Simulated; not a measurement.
# Germanium: spin–orbit splitting of the valence-band top at Γ and the change of the gap

A band calculation without spin–orbit coupling puts three degenerate orbital states at the valence-band top of germanium. Holes and infrared absorption depend on how this level really splits and how far its upper part moves into the gap. If the lower part is known, the upper one should follow from symmetry. The first attempt below contains an error in the treatment of the gap, which is found and corrected further on.

## Six states and one constant

To lowest order in the electron's velocity over that of light, spin–orbit coupling is

$$H_{so}=\frac{\hbar}{4m^2c^2}\,\boldsymbol\sigma\cdot(\nabla V\times\mathbf p)=\mathbf h\cdot\mathbf s,\qquad \mathbf h=\frac{\hbar}{2m^2c^2}\,\nabla V\times\mathbf p,$$

with $\mathbf s=\boldsymbol\sigma/2$. The first approximation is to let it act only within the triplet.

Under the tetrahedral operations about an atom, the three states $X,Y,Z$ transform like $x,y,z$ and can be chosen real. Since $\mathbf h$ is Hermitian and purely imaginary, its matrix between them is antisymmetric. A twofold rotation about $z$ reverses $X$ and $Y$ but leaves $Z$ and $h_z$ alone, so $h_z$ connects only $X$ with $Y$. Threefold rotations carry this result to the other axes. One constant remains:

$$\langle X|h_z|Y\rangle=-i\lambda\quad\text{and cyclic}.$$

These are the matrix elements of $\lambda\,\mathbf l$ for $l=1$, hence

$$H=\lambda\,\mathbf l\cdot\mathbf s=\lambda\left[l_zs_z+\tfrac12(l_+s_-+l_-s_+)\right].$$

The states are mainly atomic p orbitals, and the potential rises outward from each nucleus, so $\lambda$ is positive.

The state $|{+1},\uparrow\rangle$ has no partner and gives $\mathbf l\cdot\mathbf s=+\tfrac12$. The pair $|{+1},\downarrow\rangle$, $|0,\uparrow\rangle$ gives

$$\begin{pmatrix}-\tfrac12&\tfrac1{\sqrt2}\\ \tfrac1{\sqrt2}&0\end{pmatrix},\qquad x^2+\tfrac12x-\tfrac12=0,\qquad x=+\tfrac12,\ -1.$$

Time reversal doubles each value. There are thus four states with $j=3/2$ and two with $j=1/2$:

$$E_{3/2}=\varepsilon_t+\frac{\lambda}{2},\qquad E_{1/2}=\varepsilon_t-\lambda,\qquad \Delta=E_{3/2}-E_{1/2}=\frac{3\lambda}{2}.$$

In the double group of the diamond structure the fourfold level is $\Gamma_8^+$ and the twofold one $\Gamma_7^+$. The triplet is even under inversion about a bond centre and behaves like $yz,zx,xy$ in the full cubic group. This differs from an axial vector by a sign under fourfold rotations, which turns the $\Gamma_6^+$ expected for an axial vector into $\Gamma_7^+$.

## The levels in numbers

| quantity | symbol | value | unit | origin |
| --- | --- | --- | --- | --- |
| threefold level at Γ without spin-orbit coupling, from the valence top of that calculation | $\varepsilon_t$ | 0 | eV | computed [1] |
| twofold level with spin-orbit coupling, same zero | $E_{1/2}$ | −0.2107 | eV | computed [2] |
| gap without spin-orbit coupling | $E_g^0$ | 0.8749 | eV | computed [1] |

[1] Computed: unnamed code, DFT, HSE06, plane waves, PAW; PAW set soft_1.

[2] Computed: unnamed code, DFT, HSE06 with spin-orbit coupling, plane waves, PAW; PAW set soft_1.

The known twofold level fixes the coupling constant:

$$\lambda=\varepsilon_t-E_{1/2}=0-(-0.2107)=0.2107\ \text{eV}.$$

The fourfold level and the splitting follow:

$$E_{3/2}=0+\frac{0.2107}{2}=0.1053\ \text{eV},\qquad \Delta=\frac{3\times0.2107}{2}=0.3160\ \text{eV}.$$

## The gap, first attempt

Germanium has an indirect gap, with the conduction minimum at L. The state there is orbitally non-degenerate and can be chosen real, because L and −L are equivalent. The diagonal element of the antisymmetric $\mathbf h$ then vanishes, and the conduction edge does not move in first order. The same holds for the s-like conduction state at Γ.

The valence top has split by $\Delta$, so the gap closes by that amount:

$$-\delta E_g=\Delta=0.3160\ \text{eV},\qquad E_g^{SO}=0.8749-0.3160=0.5589\ \text{eV}.$$

## The centre that must not move

The trace of $H_{so}$ offers a check. Summed over both spin directions, every component of $\mathbf s$ gives zero, so the mean energy of the six states must stay at $\varepsilon_t$.

With the conduction edge fixed, a gap smaller by $\Delta$ means a valence top higher by $\Delta$. The twofold level, lying $\Delta$ below it, would then still be at $\varepsilon_t$, and the mean would have risen by

$$\frac{4\Delta+2\times0}{6}=\frac{2\Delta}{3}.$$

That is impossible, and it also contradicts the twofold level used as input, which lies below $\varepsilon_t$.

The fault was to take the distance between the two new levels for the displacement of the upper one. The gap was counted from the old threefold level, so only the rise from there to $\Gamma_8^+$ counts. This is $\lambda/2=\Delta/3$:

$$-\delta E_g=\frac{0.2107}{2}=0.1053\ \text{eV},$$

$$E_g^{SO}=0.8749-0.1053=0.7696\ \text{eV}.$$

The gap shrinks by

$$\frac{-\delta E_g}{E_g^0}=100\times\frac{0.1053}{0.8749}\,\%=12\,\%.$$

## Against the full calculation and experiment

| quantity | by hand | reference | unit | hand value less reference |
| --- | --- | --- | --- | --- |
| fourfold level, against the calculation with spin-orbit coupling | 0.1053 | 0.1039 (a) | eV | +0.0014 |
| splitting | 0.3160 | 0.3146 (a) | eV | +0.0014 (+0.4 %) |
| gap | 0.7696 | 0.7709 (a) | eV | −0.0013 (−0.2 %) |
| splitting, against measurement (valence band spin-orbit splitting) | 0.3160 | 0.29 (b) | eV | +0.026 (+9.0 %) |

(a) Full calculation, as in [2].

(b) Measured: "The graphene/n-Ge(110) interface: structure, doping, and electronic properties" (2018, arXiv:1801.00549); literature value for bulk Ge; literature value quoted in the paper's computational part; measurement temperature not given.

The full calculation is HSE06 with spin–orbit coupling, the same run that gave $E_{1/2}$. Two thirds of the splitting were therefore put in, and the real test is the position of the fourfold level. The estimate is too high by 0.0014 eV, about 1 %.

A shifted zero of potential between the two runs could cause this, but it would move the conduction edge as well. In the full calculation that edge lies at $0.7709+0.1039=0.8748$ eV, against 0.8749 eV without spin–orbit coupling. The full calculation also shows the s-like levels at Γ moving up by about 0.001 eV, while the centre of the six valence states moves down by about as much. A common shift of the zero therefore cannot explain the difference by itself.

Second-order coupling to higher levels of the same symmetry has this sign. With a coupling of the order of $\lambda$ and a distance of roughly 10 eV, it amounts to a few thousandths of an eV. This makes it a plausible cause, not a proven one: a slight change of the electron density under spin–orbit coupling can shift the levels by a similar amount.

One reason why the effect is small is that the nearest conduction levels at Γ, s-like and p-like, are odd under inversion. Spin–orbit coupling cannot mix them with the even valence triplet. In zinc-blende crystals, which have no inversion centre, the p-like level can mix in, and in compounds of much heavier atoms $\lambda$ is no longer small against the distances between levels. In germanium itself, the simple one-to-two division of the shifts holds only at Γ.

The measured splitting of 0.29 eV is a literature value for bulk germanium, quoted at second hand in a paper on a graphene interface and without a temperature. The estimate exceeds it by 0.026 eV, more than the rounding of the quoted value explains. The full calculation is too high by nearly as much, so the excess comes from the computed coupling strength and hardly from the first-order model.

## The limiting input

For the splitting, the limiting input is $E_{1/2}$. With $\varepsilon_t$ as zero, $\Delta=-\tfrac32E_{1/2}$, so an error of 10 % in the twofold level, about the size suggested by experiment, becomes 10 % in $\Delta$. It changes the gap by only about 0.01 eV.

For the gap, the limiting input is $E_g^0$, which enters with slope one. Any error in it passes undiminished into $E_g^{SO}$, and one of roughly 0.1 eV would be as large as the spin–orbit correction itself.

Wall times in the study that this comes from, which may hold more runs than are used here (SCF and bands, Ge, 2 atoms, k-mesh 4×4×4, cutoff 420 eV), all on 1 × NVIDIA H100 80GB HBM3 (shared by up to 6 runs) with 3 threads of AMD EPYC 7R13 (Zen 3), shared host:

| level | wall time |
| --- | --- |
| HSE06 | 17 s |
| HSE06, spin-orbit | 26 s |

[Starting structures of one or more of these runs were taken from the Crystallography Open Database.]
